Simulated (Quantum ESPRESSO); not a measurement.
## Collinear magnetic orders of CaMn2As2 with Quantum ESPRESSO

Aim: find out which collinear order of CaMn2As2 costs least.

Program: Quantum ESPRESSO 7.5. Level of theory: PBE; plane waves with GBRV 1.5 PBE potentials, no spin-orbit coupling. Results are calculated unless marked as measured.

### Step 1. Starting point

It takes space group P-3m1 (No. 164, trigonal). Conventional cell: a = 4.000 Å, b = 4.000 Å, c = 6.996 Å, α = 90.00°, β = 90.00°, γ = 120.00°. Nearest to Ca lie 6 As at 2.99 Å. Mn has 4 As at 2.41 to 2.44 Å nearest. Nearest to As lie 4 Mn at 2.41 to 2.44 Å and 3 Ca at 2.99 Å. Farther neighbours are not listed.

The cell comes from Materials Project 2023-11-01, a database of computed structures, and need not be the stable phase.

### Step 2. Run 1, typed as ferro ++

The signs are those of the starting moments on the seeded atoms, the atoms that are given a moment.

pw.in reads:

```
&CONTROL
  calculation = 'scf'
  prefix = 'pwscf'
  outdir = './tmp'
  pseudo_dir = './pseudo'
  disk_io = 'nowf'
  tprnfor = .true.
  tstress = .true.
/
&SYSTEM
  ibrav = 0
  celldm(1) = 8
  nat = 5
  ntyp = 3
  ecutwfc = 60
  ecutrho = 420
  nbnd = 38
  occupations = 'smearing'
  smearing = 'fd'
  degauss = 0.00073499
  nspin = 2
  starting_magnetization(1) = 0
  starting_magnetization(2) = 0.2333
  starting_magnetization(3) = 0
/
&ELECTRONS
  conv_thr = 1d-08
  electron_maxstep = 150
  mixing_beta = 0.3
/
ATOMIC_SPECIES
Ca     40.0780 ca_pbe_v1.uspp.F.UPF
Mn     54.9380 mn_pbe_v1.5.uspp.F.UPF
As     74.9216 as_pbe_v1.uspp.F.UPF
CELL_PARAMETERS alat
   0.9449428353769    0.0000000000000    0.0000000000000
  -0.4724714177002    0.8183445005569    0.0000000000000
   0.0000000000000    0.0000000000000    1.6524556556542
ATOMIC_POSITIONS crystal
Ca      0.0000000000    0.0000000000    0.0000000000
Mn      0.3333333300    0.6666666700    0.6158690000
Mn      0.6666666700    0.3333333300    0.3841310000
As      0.6666666700    0.3333333300    0.7290990000
As      0.3333333300    0.6666666700    0.2709010000
K_POINTS automatic
8 8 4 0 0 0
```

Launch:

```
> OMP_NUM_THREADS=1 mpirun -n 4 pw.x -nk 4 -in pw.in > pw.out
```

Output:

```text
Program PWSCF v.7.5 starts

     Message from routine setup:
     using ibrav=0 with symmetry is DISCOURAGED, use correct ibrav instead

     K-points division:     npool     =       4
     Subspace diagonalization in iterative solution of the eigenvalue problem:

     G-vector sticks info
     --------------------
     sticks:   dense  smooth     PW     G-vecs:    dense   smooth      PW
     Sum        1651     955    271                95097    41207    6329

     Using Slab Decomposition

     bravais-lattice index     =            0
     lattice parameter (alat)  =       8.0000  a.u.
     unit-cell volume          =     654.2466 (a.u.)^3
     number of atoms/cell      =            5
     number of atomic types    =            3
     number of electrons       =        50.00
     number of Kohn-Sham states=           38
     kinetic-energy cutoff     =      60.0000  Ry
     charge density cutoff     =     420.0000  Ry
     scf convergence threshold =      1.0E-08
     mixing beta               =       0.3000
     number of iterations used =            8  plain     mixing
     Exchange-correlation= SLA  PW   PBE  PBE
                           (   1   4   3   4   0   0   0)

     celldm(1)=   8.000000  celldm(2)=   0.000000  celldm(3)=   0.000000
     celldm(4)=   0.000000  celldm(5)=   0.000000  celldm(6)=   0.000000

     crystal axes: (cart. coord. in units of alat)
               a(1) = (   0.944943   0.000000   0.000000 )
               a(2) = (  -0.472471   0.818345   0.000000 )
               a(3) = (   0.000000   0.000000   1.652456 )

     reciprocal axes: (cart. coord. in units 2 pi/alat)
               b(1) = (  1.058265  0.610990 -0.000000 )
               b(2) = (  0.000000  1.221979  0.000000 )
               b(3) = (  0.000000 -0.000000  0.605160 )

     PseudoPot. # 1 for Ca read from file:
     ca_pbe_v1.uspp.F.UPF
     Pseudo is Ultrasoft + core correction, Zval = 10.0
     Generated by new atomic code, or converted to UPF format
     Using radial grid of  845 points,  6 beta functions with:
                l(1) =   0
                l(2) =   0
                l(3) =   1
                l(4) =   1
                l(5) =   2
                l(6) =   2
     Q(r) pseudized with  8 coefficients,  rinner =    1.500   1.500   1.500
                                                       1.500   1.500

     PseudoPot. # 2 for Mn read from file:
     mn_pbe_v1.5.uspp.F.UPF
     Pseudo is Ultrasoft + core correction, Zval = 15.0
     Generated by new atomic code, or converted to UPF format
     Using radial grid of  859 points,  6 beta functions with:
                l(1) =   0
                l(2) =   0
                l(3) =   1
                l(4) =   1
                l(5) =   2
                l(6) =   2
     Q(r) pseudized with  8 coefficients,  rinner =    0.950   0.950   0.950
                                                       0.950   0.950

     PseudoPot. # 3 for As read from file:
     as_pbe_v1.uspp.F.UPF
     Pseudo is Ultrasoft + core correction, Zval =  5.0
     Generated by new atomic code, or converted to UPF format
     Using radial grid of  875 points,  6 beta functions with:
                l(1) =   0
                l(2) =   0
                l(3) =   1
                l(4) =   1
                l(5) =   2
                l(6) =   2
     Q(r) pseudized with  8 coefficients,  rinner =    1.300   1.300   1.300
                                                       1.300   1.300

     atomic species   valence    mass     pseudopotential
     Ca               10.00    40.07800     Ca( 1.00)
     Mn               15.00    54.93800     Mn( 1.00)
     As                5.00    74.92160     As( 1.00)

     Starting magnetic structure
     atomic species   magnetization
     Ca              0.000
     Mn              0.233
     As              0.000

     12 Sym. Ops., with inversion, found

   Cartesian axes

     site n.     atom                  positions (alat units)
         1        Ca     tau(   1) = (   0.0000000   0.0000000   0.0000000  )
         2        Mn     tau(   2) = (  -0.0000000   0.5455630   1.0176962  )
         3        Mn     tau(   3) = (   0.4724714   0.2727815   0.6347594  )
         4        As     tau(   4) = (   0.4724714   0.2727815   1.2048038  )
         5        As     tau(   5) = (  -0.0000000   0.5455630   0.4476519  )

     number of k points=    35  Fermi-Dirac smearing, width (Ry)=  0.0007
                       cart. coord. in units 2pi/alat
        k(    1) = (   0.0000000   0.0000000   0.0000000), wk =   0.0039062
        k(    2) = (   0.0000000   0.0000000   0.1512900), wk =   0.0078125
        k(    3) = (   0.0000000   0.0000000  -0.3025800), wk =   0.0039062
        k(    4) = (   0.0000000   0.1527474   0.0000000), wk =   0.0234375
        k(    5) = (   0.0000000   0.1527474   0.1512900), wk =   0.0234375
        [... 30 further k-points ...]

     Dense  grid:    95097 G-vectors     FFT dimensions: (  50,  50,  90)

     Smooth grid:    41207 G-vectors     FFT dimensions: (  40,  40,  72)

     Check: negative core charge=   -0.000014
     Generating pointlists ...
     new r_m :   0.2911 (alat units)  2.3289 (a.u.) for type    1
     new r_m :   0.2351 (alat units)  1.8811 (a.u.) for type    2
     new r_m :   0.2351 (alat units)  1.8811 (a.u.) for type    3

     Initial potential from superposition of free atoms

     starting charge      48.9939, renormalised to      50.0000
     Starting wfcs are   44 randomized atomic wfcs

     Self-consistent Calculation

     iteration #  1     ecut=    60.00 Ry     beta= 0.30
     Davidson diagonalization with overlap
     ethr =  1.00E-02,  avg # of iterations =  3.1

     total energy              =    -577.77352589 Ry
     estimated scf accuracy    <       1.22526416 Ry

     total magnetization       =     5.48 Bohr mag/cell
     absolute magnetization    =     5.83 Bohr mag/cell

     iteration #  2     ecut=    60.00 Ry     beta= 0.30
     Davidson diagonalization with overlap
     ethr =  2.45E-03,  avg # of iterations =  2.2

     total energy              =    -577.88046343 Ry
     estimated scf accuracy    <       0.99564485 Ry

     total magnetization       =     5.03 Bohr mag/cell
     absolute magnetization    =     5.79 Bohr mag/cell

     iteration #  3     ecut=    60.00 Ry     beta= 0.30
     Davidson diagonalization with overlap
     ethr =  1.99E-03,  avg # of iterations =  1.2

     total energy              =    -578.02765124 Ry
     estimated scf accuracy    <       0.20915337 Ry

     total magnetization       =     5.61 Bohr mag/cell
     absolute magnetization    =     6.15 Bohr mag/cell

     [... further iterations left out ...]

     iteration # 11     ecut=    60.00 Ry     beta= 0.30
     Davidson diagonalization with overlap
     ethr =  2.27E-09,  avg # of iterations =  3.0

     total energy              =    -578.05750965 Ry
     estimated scf accuracy    <       0.00000034 Ry

     total magnetization       =     5.21 Bohr mag/cell
     absolute magnetization    =     5.87 Bohr mag/cell

     iteration # 12     ecut=    60.00 Ry     beta= 0.30
     Davidson diagonalization with overlap
     ethr =  6.85E-10,  avg # of iterations =  3.4

     total energy              =    -578.05750998 Ry
     estimated scf accuracy    <       0.00000006 Ry

     total magnetization       =     5.21 Bohr mag/cell
     absolute magnetization    =     5.87 Bohr mag/cell

     iteration # 13     ecut=    60.00 Ry     beta= 0.30
     Davidson diagonalization with overlap
     ethr =  1.12E-10,  avg # of iterations =  3.7

     total energy              =    -578.05751005 Ry
     estimated scf accuracy    <       0.00000003 Ry

     total magnetization       =     5.21 Bohr mag/cell
     absolute magnetization    =     5.86 Bohr mag/cell

     iteration # 14     ecut=    60.00 Ry     beta= 0.30
     Davidson diagonalization with overlap
     ethr =  6.64E-11,  avg # of iterations =  2.9

     Magnetic moment per site  (integrated on atomic sphere of radius R)
     atom   1 (R=0.291)  charge=  8.3977  magn= -0.0083
     atom   2 (R=0.235)  charge= 13.1008  magn=  2.5306
     atom   3 (R=0.235)  charge= 13.1008  magn=  2.5306
     atom   4 (R=0.235)  charge=  2.6786  magn= -0.0930
     atom   5 (R=0.235)  charge=  2.6786  magn= -0.0930

     End of self-consistent calculation

     [... lines left out ...]
     the Fermi energy is     9.8760 ev

!    total energy              =    -578.05751014 Ry
     estimated scf accuracy    <          2.8E-09 Ry
     smearing contrib. (-TS)   =      -0.00008226 Ry
     internal energy E=F+TS    =    -578.05742788 Ry

     The total energy is F=E-TS. E is the sum of the following terms:
     one-electron contribution =    -352.84383594 Ry
     hartree contribution      =     193.30789717 Ry
     xc contribution           =    -128.44699941 Ry
     ewald contribution        =    -290.07448969 Ry

     total magnetization       =     5.21 Bohr mag/cell
     absolute magnetization    =     5.86 Bohr mag/cell

     convergence has been achieved in  14 iterations

     Forces acting on atoms (cartesian axes, Ry/au):

     atom    1 type  1   force =     0.00000000   -0.00000000    0.00000000
     atom    2 type  2   force =    -0.00000000    0.00000000   -0.00037572
     atom    3 type  2   force =     0.00000000    0.00000000    0.00037572
     atom    4 type  3   force =     0.00000000    0.00000000    0.00070229
     atom    5 type  3   force =    -0.00000000    0.00000000   -0.00070229

     Total force =     0.001126     Total SCF correction =     0.000297
     SCF correction compared to forces is large: reduce conv_thr to get better values

     Computing stress (Cartesian axis) and pressure

          total   stress  (Ry/bohr**3)                   (kbar)     P=       -2.47
  -0.00002437  -0.00000000  -0.00000000           -3.59       -0.00       -0.00
  -0.00000000  -0.00002437  -0.00000000           -0.00       -3.59       -0.00
   0.00000000   0.00000000  -0.00000164            0.00        0.00       -0.24

=------------------------------------------------------------------------------=
   JOB DONE.
=------------------------------------------------------------------------------=
```

The job ended after 1.7 min (4 MPI ranks of Intel Xeon Platinum 8488C (Sapphire Rapids), shared host; peak memory 0.99 GiB; 6.8 min of CPU time).

Spin moment in the atom's sphere by atom:

```csv
atom,spin moment in the atom's sphere (μB)
Ca1,-0.01
Mn2,2.53
Mn3,2.53
As4,-0.09
As5,-0.09
```

This step gave:

- smearing term TS: 0.001119 eV
- pressure: -0.2471 GPa
- magnetization: 5.211 μB
- absolute magnetization: 5.863 μB
- final state: ferromagnetic

(Part 1 of 2 ends here.)

[Logs and program files are shortened in this print: banners, set-up blocks, solver, clock and traceback lines can be left out without a mark of their own.]

[Logs are printed without paths, hosts, clocks, repeated set-up lines and the standing remarks that a program may print on its own settings, such as how far it seeks lower states.]

[Hosts, paths, dates, database ids (printed as entryN), source tags and the programs' standing remarks are cut or masked in the printed files.]

[Where a cell is said to come from a database of computed structures, the database is the Materials Project.]
